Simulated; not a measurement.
**SiF4 (model structure): what the settings do to the optical spectrum**

Settings are changed, step by step, from a base run on SiF4 (model structure). The cell was made here by substitution or stacking, whether or not such a phase is known.

Method: DFT, PBE, plane-wave PAW, default files, scalar-relativistic, independent-particle optical response without local fields.

## (1) The starting structure

The cell holds 5 atoms: 1 Si and 4 F. Cell: a = 3.772 Å, b = 5.334 Å, c = 30.801 Å, α = 90.0°, β = 90.0°, γ = 45.0°. All Sn replaced by Si in a single layer of SnF4. Vacuum lies along c. The height across the vacuum is the one that the program set for its solve, not the one typed.

## (2) Relaxation

The structure was built or cut out here, so it is relaxed before any spectrum is computed.

This step: DFT, PBE, plane-wave PAW, default files, scalar-relativistic, relaxation.

input.yaml

```yaml
crystal:
  lattice:
    - [3.77190736, 0.0, 0.0]
    - [3.77190736, 3.77190736, 0.0]
    - [0.0, 0.0, 19.75882]
  atoms:
    - { symbol: Si, position: [0.0, 0.0, 0.5] }
    - { symbol: F, position: [0.5, 0.5, 0.5] }
    - { symbol: F, position: [0.5, 0.0, 0.5] }
    - { symbol: F, position: [0.0, 0.0, 0.58858629] }
    - { symbol: F, position: [0.0, 0.0, 0.41141371] }
  periodic: [true, true, false]
kpoints:
  mp_grid: { grid: [10, 10, 1] }
scf:
  occupations: { method: fermi_dirac, width: 0.05 }
hamiltonian:
  xc: pbe
  pseudopotentials: { kind: paw }
output:
  forces: true
  stress: true
relax:
  f_tol: 0.02
  max_steps: 50
  cell: {}
```

On the command line:

```sh
$ dft run input.yaml --threads 4 --pin off --max-ram 8192MiB --backend cpu --events-out ev --progress --plain --runs-dir out
```

Numbers of over 12 decimals in the logs are rounded to 6 here.

Log:

```text
[...]
cell:  # Å, volume = 400.5029 Å³
    - [3.605930, 0, 0.0]
    - [3.605930, 3.605930, 0.0]
    - [0.0, 0.0, 30.801442]
  atoms:
    - { symbol: Si, position: [0, 0, 0.320745] }
    - { symbol: F, position: [0.5, 0.5, 0.320745] }
    - { symbol: F, position: [0.5, 0, 0.320745] }
    - { symbol: F, position: [0, 0, 0.372519] }
    - { symbol: F, position: [0, 0, 0.268971] }
[key lines of the parts left out:]
SCF converged after 6 iterations
Free energy (F): -3872.844183 eV
Fermi energy:    -7.181044 eV
P = ½ c Tr σ = -0.0146 N/m
```

Elapsed: 13 s, on 4 threads of Intel Xeon 6975P-C (Granite Rapids), shared host; peak memory 0.82 GiB.

With the open boundary the program solves in a cell lengthened to 30.8 Å along the normal; volumes below are of that cell.

Relaxation path:

| step | energy less that of the first step (eV) | largest force component (eV/Å) | volume (Å³) |
| --- | --- | --- | --- |
| 1 | 0.0000 | 3.7779 | 438.22 |
| 2 | -0.5857 | 2.5304 | 424.51 |
| 3 | -0.8888 | 0.6176 | 412.68 |
| 4 | -0.9209 | 0.2301 | 403.29 |
| 5 | -0.9231 | 0.0052 | 402.46 |
| 6* | -0.9096 | 0.0088 | 402.46 |
| 7 | -0.9117 | 0.0011 | 400.50 |
| 8* | -0.9103 | 0.0014 | 400.50 |

Relaxation steps marked * repeat the geometry before them on a plane-wave basis chosen anew for their cell, so energy and pressure can jump there.

The run keeps the 16 symmetry operations that it works with, so distortions that break them were not tested.

```
cell as run  before  after  change
      a (Å)   3.772  3.606  -4.4 %
      b (Å)   5.334  5.100  -4.4 %
```

The atoms that moved most (Å, along periodic axes as changes of fractional coordinates times the final cell, across vacuum about the mean position):

```csv
atom,dx,dy,dz,length
F4,0.000,0.000,-0.156,0.156
F5,0.000,0.000,0.156,0.156
```

The relaxation ends with a largest force component of 0.0014 eV/Å.

## (3) Spectrum

The spectrum is a sum over vertical transitions between filled and empty bands at the fixed density, so many empty bands are needed.

This step: DFT, PBE, plane-wave PAW, default files, scalar-relativistic, independent-particle optical response without local fields.

input.yaml

```yaml
crystal:
  lattice:
    - [3.6059301811, 0.0, 0.0]
    - [3.6059301811, 3.6059301811, 0.0]
    - [0.0, 0.0, 18.19]
  atoms:
    - { symbol: Si, position: [0.0, 0.0, 0.5] }
    - { symbol: F, position: [0.5, 0.5, 0.5] }
    - { symbol: F, position: [0.5, 0.0, 0.5] }
    - { symbol: F, position: [0.0, 0.0, 0.5876694893] }
    - { symbol: F, position: [0.0, 0.0, 0.4123305107] }
kpoints:
  mp_grid: { grid: [10, 10, 1] }
scf:
  occupations: { method: fixed }
hamiltonian:
  xc: pbe
  pseudopotentials: { kind: paw }
output:
  optics:
    e_range: [0, 10]
    de: 0.05
    sigma: 0.1
    nscf_kmesh: { grid: [14, 14, 1] }
    bands: { spectra_wanted_up_to: 10 }
```

Log:

```text
[...]
Crystal: 5 atoms, lattice volume = 236.520 Å³
Basis set: ecut = 420 eV, 4581 PW (Γ)
Bands: 21, of which v1, the nominal top of the filled ones, is band 16 counted from 1 (15 counted from 0)
[...]
k-points: 21 of 100
[...]
SCF 1 converged in 9 iterations: F = -3872.845156 eV  dr2 = 1.64e-13
[...]
SCF converged after 9 iterations
Free energy (F): -3872.845156 eV
[...]
Fermi energy:    -7.937015 eV
[...]
(head of the table of spectra)
# eps_inf(xx yy zz) = 1.274783 1.274783 1.273949
# eps_inf_bands = all
# eps_inf_summed_bands(xx yy zz) = 1.158374 1.158374 1.140225
# eps_inf_completed(xx yy zz) = 1.274783 1.274783 1.273949
# k_sum = mesh_cells
# eps2_relative_error = 0.0014
# eps_inf_relative_error = 0.0085
# f_sum_n_eff(xx yy zz) = 5.341580 5.341580 4.196340 of n_electrons = 32.000000
# f_sum_n_eff_momentum_only(xx yy zz) = 6.183538 6.183538 5.250145
# n_bands = 27
# n_bands_set_by = photon_energy
# valid_up_to_ev = 14.502162
# evaluated_top_ev = 40.050000
# all_electron_strengths = true
# band_completion = completed
# lanczos_steps = 12
# wanted_up_to_ev = 10.000000
# change_inside_cells = 0.0013 (estimated)
```

Run time: 7.4 s. Hardware: 4 threads; peak memory 0.84 GiB; 28 s of CPU time.

This step gave:

```
static polarisability along x                         : 0.3978 Å
onset (0.5 % absorbance, or the direct gap if higher) : 7.113 eV
strongest absorbance peak                             : 9.875 eV
peak absorbance                                       : 2.257 %
least direct gap on the mesh                          : 7.113 eV
bands summed                                          : 27
spectra valid up to                                   : 14.50 eV
program's estimate of the k-sum error in Im epsilon   : 0.14 %
electrons in the f-sum                                : 5.342
```

Absorbance of the free sheet, E ∥ x or y against photon energy; read off at these points:

photon energy (eV), absorbance of the free sheet, E ∥ x or y (%) and a bar from the least value:
```
     6.50       0.00 
     7.00       0.06 #
     7.30       0.99 #############
     7.50       0.95 #############
     8.00       0.86 ############
     8.50       0.80 ###########
     9.00       1.76 ########################
     9.50       1.85 #########################
     9.90       2.24 ##############################
    10.00       2.00 ###########################
```

The absorbance of the free sheet, E ∥ x or y has its highest peak at 9.9 eV. 

## (4) Coarser mesh, 10×10×1

A change of the response mesh tests the sum over the zone.

input.yaml: that of step 3 with these lines changed.

```diff
@@ -23,3 +23,3 @@
     sigma: 0.1
-    nscf_kmesh: { grid: [14, 14, 1] }
+    nscf_kmesh: { grid: [10, 10, 1] }
     bands: { spectra_wanted_up_to: 10 }
```

Log:

```text
[...]
Crystal: 5 atoms, lattice volume = 236.520 Å³
Basis set: ecut = 420 eV, 4581 PW (Γ)
Bands: 21, of which v1, the nominal top of the filled ones, is band 16 counted from 1 (15 counted from 0)
[...]
k-points: 21 of 100
[...]
SCF 1 converged in 9 iterations: F = -3872.845156 eV  dr2 = 1.64e-13
[...]
SCF converged after 9 iterations
Free energy (F): -3872.845156 eV
[...]
Fermi energy:    -7.937015 eV
[...]
(head of the table of spectra)
# eps_inf(xx yy zz) = 1.274668 1.274668 1.275412
# eps_inf_bands = all
# eps_inf_summed_bands(xx yy zz) = 1.158351 1.158351 1.140229
# eps_inf_completed(xx yy zz) = 1.274668 1.274668 1.275412
# k_sum = mesh_cells
# eps2_relative_error = 0.0012
# eps_inf_relative_error = 0.0102
# f_sum_n_eff(xx yy zz) = 5.340894 5.340894 4.197266 of n_electrons = 32.000000
# f_sum_n_eff_momentum_only(xx yy zz) = 6.169376 6.169376 5.259971
# n_bands = 27
# n_bands_set_by = photon_energy
# valid_up_to_ev = 14.489566
# evaluated_top_ev = 40.050000
# all_electron_strengths = true
# band_completion = completed
# lanczos_steps = 12
# wanted_up_to_ev = 10.000000
# change_inside_cells = 0.0018 (estimated)
```

It took 5.2 s on 4 threads; peak memory 0.71 GiB.

This step gave:

```
static polarisability along x                       : 0.3976 Å
peak absorbance                                     : 2.256 %
spectra valid up to                                 : 14.49 eV
program's estimate of the k-sum error in Im epsilon : 0.12 %
electrons in the f-sum                              : 5.341
```

The runs together. Absorbance of the free sheet against photon energy; read off at these points:

```
photon energy (eV)  base run (%)  coarser mesh, 10×10×1 (%)
             6.750             0                          0
             7.000        0.0561                     0.0564
             7.250         0.977                      0.976
             7.300         0.990                      0.988
             7.500         0.950                      0.951
             7.750         0.903                      0.903
             8.000         0.862                      0.861
             8.250         0.825                      0.826
             8.500         0.797                      0.797
             8.750         0.836                      0.836
             9.000          1.76                       1.76
             9.250          1.79                       1.79
             9.500          1.85                       1.85
             9.750          2.06                       2.06
             9.900          2.24                       2.24
            10.000          2.00                       2.00
```

The static polarisability stays at 0.398 Å, the least direct gap stays at 7.11 eV and the onset stays at 7.11 eV, in 71 % of the base run's time.

## (5) Line width, 0.3 eV

The broadening is typed; it stands in for lifetimes and for the finite mesh, and it sets peak heights.

input.yaml: that of step 4 with these lines changed.

```diff
@@ -22,4 +22,4 @@
     de: 0.05
-    sigma: 0.1
-    nscf_kmesh: { grid: [10, 10, 1] }
+    sigma: 0.3
+    nscf_kmesh: { grid: [14, 14, 1] }
     bands: { spectra_wanted_up_to: 10 }
```

Log:

```text
[...]
Crystal: 5 atoms, lattice volume = 236.520 Å³
Basis set: ecut = 420 eV, 4581 PW (Γ)
Bands: 21, of which v1, the nominal top of the filled ones, is band 16 counted from 1 (15 counted from 0)
[...]
k-points: 21 of 100
[...]
SCF 1 converged in 9 iterations: F = -3872.845156 eV  dr2 = 1.64e-13
[...]
SCF converged after 9 iterations
Free energy (F): -3872.845156 eV
[...]
Fermi energy:    -7.937015 eV
[...]
(head of the table of spectra)
# eps_inf(xx yy zz) = 1.274447 1.274447 1.274699
# eps_inf_bands = all
# eps_inf_summed_bands(xx yy zz) = 1.167828 1.167828 1.149727
# eps_inf_completed(xx yy zz) = 1.274447 1.274447 1.274699
# k_sum = mesh_cells
# eps2_relative_error = 0.0087
# eps_inf_relative_error = 0.0091
# f_sum_n_eff(xx yy zz) = 5.893379 5.893379 4.790567 of n_electrons = 32.000000
# f_sum_n_eff_momentum_only(xx yy zz) = 6.706984 6.706984 5.829816
# n_bands = 29
# n_bands_set_by = photon_energy
# valid_up_to_ev = 14.853292
# evaluated_top_ev = 41.950000
# all_electron_strengths = true
# band_completion = completed
# lanczos_steps = 11
# wanted_up_to_ev = 10.000000
# change_inside_cells = 0.0014 (estimated)
```

It took 7.3 s on 4 threads; peak memory 0.84 GiB.

Read-outs, printed or worked out from the files:

- static polarisability along x: 0.3973 Å
- onset (0.5 % absorbance, or the direct gap if higher): 7.115 eV
- strongest absorbance peak: 9.829 eV
- peak absorbance: 2.011 %
- bands summed: 29
- spectra valid up to: 14.85 eV
- program's estimate of the k-sum error in Im epsilon: 0.87 %
- electrons in the f-sum: 5.893

The runs together. Table of absorbance of the free sheet by photon energy; read off at these points:

```
photon energy (eV)  base run (%)  line width, 0.3 eV (%)
             6.250             0                  2.3e-5
             6.500             0                 0.00191
             6.750             0                  0.0434
             7.000        0.0561                   0.296
             7.250         0.977                   0.727
             7.300         0.990                   0.791
             7.500         0.950                   0.916
             7.750         0.903                   0.903
             8.000         0.862                   0.863
             8.250         0.825                   0.829
             8.500         0.797                   0.844
             8.750         0.836                    1.09
             9.000          1.76                    1.53
             9.250          1.79                    1.77
             9.500          1.85                    1.88
             9.750          2.06                    2.00
             9.850          2.24                    2.01
             9.900          2.24                    2.00
            10.000          2.00                    1.94
```

The static polarisability hardly moves (0.3978 to 0.3973 Å), the least direct gap stays at 7.11 eV and the onset hardly moves (7.113 to 7.115 eV), at about the same cost.

## (6) The ladder

Times are for 4 threads of Intel Xeon 6975P-C (Granite Rapids), shared host. The runs compared:

```
no.                    run  static polarisability along x (Å)  onset (0.5 % absorbance, or the direct gap if higher) (eV)  least direct gap on the mesh (eV)   time  memory (GiB)
  1               spectrum                             0.3978                                                       7.113                              7.113  7.4 s          0.84
  2  coarser mesh, 10×10×1                             0.3976                                                       7.113                              7.113  5.2 s          0.71
  3     line width, 0.3 eV                             0.3973                                                       7.115                              7.113  7.3 s          0.84
```

## (7) Outcome

| Quantity | Value |
| --- | --- |
| static polarisability along x | 0.398 Å |
| onset (0.5 % absorbance, or the direct gap if higher) | 7.11 eV |
| strongest absorbance peak | 9.88 eV |
| peak absorbance | 2.26 % |

What this shows: The static polarisability changes by under 1 % in “line width, 0.3 eV” and “coarser mesh, 10×10×1”. In the base run the highest peak of the absorbance is 2.3 % of normally incident light, at 9.88 eV (E ∥ x, up to 10 eV). Excitons and phonon-assisted transitions are missing, and so are local fields; PBE gaps are as a rule too small, which pulls the onset down and the polarisability up. In the base run ε includes the program's bounded estimate of what the bands above those summed add. In the base run the cell is 18.2 Å high, and the in-plane polarisability is (ε − 1) times that height over 4π; a run in another cell uses its own height.

[Logs are printed without paths, hosts, clocks, repeated set-up lines and the standing remarks that a program may print on its own settings, such as how far it seeks lower states.]

[Hosts, paths, dates, database ids (printed as entryN), source tags and the programs' standing remarks are cut or masked in the printed files.]
